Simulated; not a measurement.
# V_K (site 2) (−1) in a 60-atom cell of K3YF6 (P2_1/c), part 2 of 2

One charge state (−1) of a vacancy in K3YF6 (P2_1/c), run in a cell of 60 host atoms with 1 K taken out.

Plane-wave PAW DFT, PBEsol; relaxation and single points of a defect supercell at fixed charge in a uniform background.

So far: The starting structure; Geometry, PBEsol.

**3. Single point on the relaxed structure**

Level of this step: plane-wave PAW DFT, PBEsol; single point of a charged defect supercell on the structure relaxed with PBEsol.

Defect states can disperse in a cell of this size, so the energy is taken again at a 2×2×2 shifted mesh, on the relaxed structure. This run also reports how far each state near the gap is spread.

The sampling is now a 2×2×2 shifted mesh.

The input, qm1.point/input.yaml:

```yaml
crystal:
  checkpoint: "../qm1.relax.run"
  host: checkpoint
total_charge: -1
basis:
  ecutwfc: 420
  xc_grid: 2
hamiltonian:
  xc: pbesol
kpoints:
  mp_grid: { grid: [2, 2, 2], shift: [0.5, 0.5, 0.5] }
scf:
  occupations: { method: fermi_dirac, width: 0.01 }
  max_iter: 80
output:
  forces: true
  eigenvalues: true
  charged_corrections:
    epsilon: [2.04, 2.03, 2.02]
    static_epsilon: [[8.87, 0.0, -5.17], [0.0, 8.32, 0.0], [-5.17, 0.0, 21.25]]
    defect_position: [0.425375, 0.127711, 0.742106]
  eigenstates: { localisation: true }
  populations: true
  band_densities: [{ bands: [v1, v1] }, { bands: [c1, c1] }]
  write_density: true
  write_potential: true
  volumetric_format: npy
  elf: true
checkpoint:
  read: "../qm1.relax.run"
  write: "../qm1.point.run"
  compress: false
  write_wavefunctions: false
  write_every: 100000
```

Run with:

```console
> dft run input.yaml --threads 4 --pin off --max-ram 7536MiB --backend cpu --events-out ev --progress --plain --runs-dir out
```

Numbers of over 12 decimals in the logs are rounded to 6 here.

The log of the run:

```text
[...]
crystal.checkpoint: the structure is that of <dir>, a `relax` run, at its step 6: its result, under pbesol at a charge of -1 e; 59 atoms read, 0 with a starting moment; crystal.structure_sha256 for this input is
[...]
Crystal: 59 atoms, lattice volume = 1104.709 Å³
Basis set: ecut = 420 eV, 21597 PW (Γ), exchange–correlation on 192×128×150 points (8 copies of the dense FFT grid, shifted against one another)
Bands: 295, of which v1, the nominal top of the filled ones, is band 236 counted from 1 (235 counted from 0)
Symmetry: 1 space group operations
[...]
k-points: 4 of 8 (time reversal used)
[...]
Stability of the state it starts from, as read at its close in the unpolarized treatment: not read negative (Ritz values of 1 − χ₀K, real part plus size of imaginary part, from 1.0 to 1.6, by its mixing steps under no symmetry)
[...]
iter 1 solved again at ethr=2.00e-7 eV; its pass at ethr=3.10e-3 eV (dr2=9.44e-4 eV) is discarded
[...]
SCF iter   3: F=-77451.061692 eV  HF=-77451.061692 eV  |F-HF|=6.75e-8  |Δ(HF+E_count)|=   7.91e-7  Δρ=3.43e-6  dr2=5.69e-8  ethr=2.12e-11  ⟨swp⟩=9.8  Hψ=7444  notcnv=0
SCF 1 converged in 3 iterations: F = -77451.061692 eV  dr2 = 5.69e-8
[...]
WARN: The input density's exchange-correlation potential varies sharply where the density is thin. Do not read a vacuum level from v_tot or v_xc, or from such a field of the output density. [...]
SCF converged after 3 iterations
Free energy (F): -77451.061692 eV
[...]
Internal energy: -77451.061692 eV  (E = F + TS)
E sigma→0 (E₀):  -77451.061692 eV
Fermi energy:    4.162074 eV
[...]
--- Forces (eV/Å), atoms counted from 1 ---
  atom   1  K     -0.00012379    -0.00014093     0.00063370
  atom   2  K      0.00056464     0.00076663     0.00052076
  [... 10 atoms left out ...]
  atom  13  K      0.00133841     0.00079368    -0.00007874
  [... 2 atoms left out ...]
  atom  16  K      0.00035808    -0.00038573     0.00046121
  [... 14 atoms left out ...]
  atom  31  F      0.00014644    -0.00036883    -0.00035819
  [... 2 atoms left out ...]
  atom  34  F      0.00095610     0.00055928    -0.00226860
  [... 2 atoms left out ...]
  atom  37  F      0.00049756    -0.00037249     0.00009397
  [... 2 atoms left out ...]
  atom  40  F      0.00021713     0.00033288     0.00014951
  [... 2 atoms left out ...]
  atom  43  F      0.00012137    -0.00042437    -0.00055533
  [... 5 atoms left out ...]
  atom  49  F     -0.00089580     0.00011156    -0.00001673
  [... 4 atoms left out ...]
  atom  54  F      0.00018360    -0.00030242     0.00056156
  [... 3 atoms left out ...]
  atom  58  F     -0.00171797    -0.00101763    -0.00131491
  [... 1 atom left out ...]
  max |Σ_I F_I| component: 2.67e-5 eV/Å
--- Charged-cell corrections in eV (Makov–Payne, q = -1.000 e, ε = [2.040, 2.030, 2.020] of the electrons, [[8.870, 0.000, -5.170], [0.000, 8.320, 0.000], [-5.170, 0.000, 21.250]] with the ions) ---
[...]
F Makov-Payne    = n/a  (the rows are of the electrons' constant alone; dft place-levels tells what screens the charge)
[...]
--- Band table (eV) ---
[...]
[... further k-points left out ...]
--- Löwdin populations: 59 sites ---
  site symbol       q [e]
     0      K      8.1413
     1      K      8.1381
  [... 10 atoms left out ...]
    12      K      8.1434
  [... 2 atoms left out ...]
    15      K      8.1443
  [... 14 atoms left out ...]
    30      F      7.5913
  [... 2 atoms left out ...]
    33      F      7.5905
  [... 2 atoms left out ...]
    36      F      7.5871
  [... 2 atoms left out ...]
    39      F      7.6026
  [... 2 atoms left out ...]
    42      F      7.6022
  [... 5 atoms left out ...]
    48      F      7.5991
  [... 4 atoms left out ...]
    53      F      7.5844
  [... 3 atoms left out ...]
    57      F      7.5996
  [... 1 atom left out ...]
  spilling = 0.003728 (of n_electrons = 472.000000)
--- Band densities, each state counted as filled ---
  window                                       electrons  max residual (eV)  cut levels
  bands: [v1, v1]                               2.000000            9.0e-10           0
  bands: [c1, c1]                               2.000000             4.4e-4           0
```

The job ended after 37 s (4 threads of Intel Xeon 6975P-C (Granite Rapids), shared host; peak memory 5.2 GiB).

Under PBEsol at a 2×2×2 shifted mesh the largest force component on this structure is 0.00 eV/Å.

From eigenstates.tsv, first k-point; energies on the run's zero. The participation number counts the atoms that a state is spread over, of 59; bands count from 0.

```tsv
spin	band	energy (eV)	occupation	participation	largest share on	share
both	230	0.649	2.00	9.3	F34	0.24
both	231	0.659	2.00	7.1	F37	0.30
both	232	0.702	2.00	12.0	F34	0.17
both	233	0.708	2.00	11.6	F54	0.16
both	234	0.738	2.00	9.6	F38	0.17
both	235	0.748	2.00	9.2	F37	0.23
both	236	7.855	0.00	54.3	F54	0.03
both	237	8.033	0.00	53.8	F31	0.03
both	238	8.979	0.00	45.6	F54	0.04
both	239	9.078	0.00	36.7	Y21	0.07
both	240	9.157	0.00	17.6	Y20	0.16
```

Under PBEsol at the first k-point of a 2×2×2 shifted mesh, the highest filled state is spread over 9 of 59 atoms, and the lowest empty one, 7.11 eV above it, is spread over 54 of 59 atoms.

Löwdin populations of the atoms near the centre, and their excess over far atoms of the same element, which can also hold differences between inequivalent host sites (the log counts sites from 0):

```tsv
atom	distance from the centre (Å)	electrons	excess
F54	2.86	7.584	-0.017
F31	2.86	7.591	-0.010
F37	2.94	7.587	-0.015
F34	3.04	7.590	-0.011
F40	3.30	7.603	0.001
F58	3.33	7.600	-0.002
F49	3.39	7.599	-0.003
K13	3.50	8.143	-0.002
```

Smooth density of the highest filled band in the ab plane at fractional z = 0.742, through the centre, with atoms of K and F within 0.45 Å of it.

Values in units of 1e-2 Å⁻³, 13 rows by 16 columns, each cell a mean:
```
0.0 0.0 0.0 0.0 0.1 0.0 0.0 0.1 1.5 0.3 0.0 0.0 0.0 0.0 0.1 0.1
0.0 0.0 0.0 0.0 0.0 0.0 0.0 0.2 2.7 1.7 0.0 0.0 0.0 0.0 0.0 0.0
0.0 0.0 0.0 0.0 0.3 0.1 0.0 0.0 0.2 0.2 0.0 0.0 0.0 0.0 0.0 0.0
0.0 0.0 0.0 0.3 4.7 0.3 0.0 0.0 0.0 0.0 0.0 0.0 0.0 0.0 0.0 0.0
0.0 0.0 0.0 0.3 1.8 0.0 0.0 0.0 0.0 0.0 0.0 0.0 0.0 0.0 0.0 0.0
0.0 0.0 0.0 0.3 0.6 0.0 0.0 0.0 0.0 0.0 0.0 0.0 0.0 0.1 0.1 0.0
0.0 0.0 0.0 0.0 0.0 0.0 0.0 0.0 0.0 0.2 0.3 0.0 0.0 0.0 0.0 0.0
0.0 0.0 0.0 0.0 0.0 0.0 0.0 0.0 0.0 2.0 2.3 0.0 0.0 0.0 0.0 0.0
0.0 0.0 0.0 0.1 0.0 0.0 0.0 0.0 0.1 2.7 0.7 0.0 0.0 0.0 0.0 0.0
0.0 0.0 0.2 0.3 0.0 0.0 0.0 0.0 0.2 1.2 0.3 0.0 0.0 0.0 0.0 0.0
0.0 0.0 0.0 0.1 0.0 0.0 0.0 0.0 0.0 0.1 0.0 0.0 0.0 0.0 0.0 0.0
0.0 0.0 0.0 0.0 0.0 0.0 0.0 0.0 0.0 0.0 0.0 0.0 0.0 0.0 0.0 0.0
0.0 0.0 0.0 0.0 0.0 0.0 0.0 0.0 0.1 0.0 0.0 0.0 0.0 0.0 0.3 0.3
```
Columns run along a (14.2 Å), rows up along b (9.1 Å). Atoms in or near the plane, at fractional coordinates: K at (0.11, 0.94), K at (0.44, 0.61), K at (0.78, 0.28), K at (0.09, 0.46), K at (0.75, 0.80), F at (0.28, 0.66), F at (0.62, 0.34), F at (0.95, 0.99), F at (0.18, 0.26), F at (0.54, 0.90), F at (0.85, 0.59).

Smooth density of the lowest empty band in the ab plane at fractional z = 0.742, through the centre, with atoms of K and F within 0.45 Å of it.

Ten steps, logarithmic in the rise over the least value, from '0' (0.03 × 1e-2 Å⁻³) to '9' (1.50 × 1e-2 Å⁻³), each cell a mean:
```
3327875255566666665422303555555555415760
4348873456666666665249842455544344421214
5326643566666666654169833555422303444455
6521135666666666654046424554257742555666
6544455665555556654212345552478742566666
6555556654322455543234555541477623556666
6555555541463145421024555553144224445666
6555555533885033256425666655433331213566
6655555413772231577535666666555415861466
6654434420213432787446666666665338971466
6531211343445541564366666666665337733566
5336751355566653013567666556655311124566
4168862456666665556666654445555433445555
3278742455666666666666522224554334455555
3045313445566666666665247613441002455555
5433332112566766666664078603315651455555
6665533772466777666664045334157862455556
6666526993467777666665322454168752566666
6666516861566776666666555565246624566666
6666521314566666666666666665411145666666
6666543345666666666666666666544456666555
5665433455666666666666666666555556654323
3554100355556666666666556665555556541551
3433663255556666666654345555555555524883
```
Columns run along a (14.2 Å), rows up along b (9.1 Å). Atoms in or near the plane, at fractional coordinates: K at (0.11, 0.94), K at (0.44, 0.61), K at (0.78, 0.28), K at (0.09, 0.46), K at (0.75, 0.80), F at (0.28, 0.66), F at (0.62, 0.34), F at (0.95, 0.99), F at (0.18, 0.26), F at (0.54, 0.90), F at (0.85, 0.59).

Valence density in the ab plane at fractional z = 0.742, through the centre, with atoms of K and F within 0.45 Å of it. It is the smooth field of the valence electrons, not physical close to the nuclei.

Values in units of 1e0 e/Å³, 13 rows by 16 columns, each cell a mean:
```
0.3 3.2 2.4 0.1 0.0 0.0 0.0 0.1 2.2 1.4 0.1 0.0 0.1 0.1 1.6 1.6
0.2 1.8 0.7 0.0 0.0 0.0 0.0 0.3 5.8 1.8 0.0 0.6 1.7 0.3 0.1 0.1
0.0 0.1 0.0 0.0 0.1 0.1 0.0 0.1 0.7 0.2 0.1 2.3 3.4 0.4 0.0 0.0
0.0 0.0 0.0 0.4 2.5 0.4 0.3 0.7 0.1 0.0 0.1 1.3 1.3 0.2 0.1 0.0
0.0 0.0 0.0 1.0 4.4 0.4 1.9 3.0 0.3 0.0 0.0 0.1 0.2 2.6 1.3 0.0
0.1 0.7 0.4 0.2 0.4 0.1 2.0 1.9 0.1 0.0 0.0 0.0 0.3 6.0 1.5 0.0
0.6 3.5 1.4 0.0 0.0 0.0 0.3 0.2 0.0 0.1 0.1 0.0 0.1 0.6 0.1 0.0
0.8 2.9 0.7 0.1 0.0 0.0 0.0 0.0 0.1 1.3 1.2 0.1 0.3 0.2 0.0 0.0
0.2 0.3 0.5 1.0 0.1 0.0 0.0 0.0 0.1 3.2 1.6 0.5 2.6 0.8 0.0 0.0
0.0 0.1 3.2 5.0 0.1 0.0 0.0 0.0 0.1 0.4 0.2 1.2 3.5 0.7 0.0 0.0
0.0 0.1 1.2 1.0 0.0 0.0 0.0 0.0 0.0 0.0 0.0 0.4 0.8 0.1 0.0 0.0
0.1 0.1 0.2 0.1 0.0 0.0 0.0 0.0 0.0 0.0 0.0 0.0 0.0 0.0 0.1 0.4
0.2 1.0 1.2 0.1 0.0 0.0 0.0 0.0 0.1 0.1 0.0 0.0 0.0 0.0 1.8 3.1
```
Columns run along a (14.2 Å), rows up along b (9.1 Å). Atoms in or near the plane, at fractional coordinates: K at (0.11, 0.94), K at (0.44, 0.61), K at (0.78, 0.28), K at (0.09, 0.46), K at (0.75, 0.80), F at (0.28, 0.66), F at (0.62, 0.34), F at (0.95, 0.99), F at (0.18, 0.26), F at (0.54, 0.90), F at (0.85, 0.59).

From the caveats of place-levels on the PBEsol run of this state at a 2×2×2 shifted mesh, each cut to its opening words:

- charge −1: it parts from the run at its places by a charge that spreads by about 4 Å along one vector (1.4 Å or more is wide), by its potential at epsilon [2.04, 2.03, [...]

**4. Outcome**

| Quantity | Value |
| --- | --- |
| charge | −1 |
| total moment | none, the run has no spin polarisation |
| energy gained in the first finished relaxation of this state as set up | 1.25 eV, from the randomly displaced start |
| largest displacement from the ideal sites | 0.47 Å |
| atoms nearest to the centre | F 2.86, F 2.86, F 2.94, F 3.04, F 3.30, F 3.33 Å |
| highest filled state at the first k-point | spread over 9 of 59 atoms |
| lowest empty state at the first k-point | 7.11 eV above it, spread over 54 of 59 atoms |

What this shows: At charge −1 the cell relaxes by 1.25 eV from its start (a figure that depends in part on that start) in its first finished relaxation; after the last one (PBEsol) atoms stand up to 0.47 Å from the ideal sites; at the first k-point the highest filled state is spread over 9 of 59 atoms and the lowest empty one lies 7.11 eV above it. place-levels (PBEsol) holds charge −1 at 0 μB, and puts (0/−1) at 0.10 eV above the valence top, with a gap of 6.62 eV. The energy fell by 1.250 eV from the randomly displaced start; against the sites as typed, F40 ends farthest off, by 0.47 Å, once the mean shift is taken out. Against a neutral run at the same places, place-levels reads the difference in charge as wide (4.01 Å where it is widest against the cell, wide from 1.44 Å); the carrier so read can be that of either run. Limits: PBEsol makes the gap too small and tends to spread out bound carriers.

[Logs are printed without paths, hosts, clocks, repeated set-up lines and the standing remarks that a program may print on its own settings, such as how far it seeks lower states.]

[Hosts, paths, dates, database ids (printed as entryN), source tags and the programs' standing remarks are cut or masked in the printed files.]

[A defect's name tells the site on which it was built; relaxed atoms can leave that site.]

[For some hosts the program warned that the k-mesh of the response run may be too coarse for force constants and the static dielectric constant; such warnings are not shown here.]
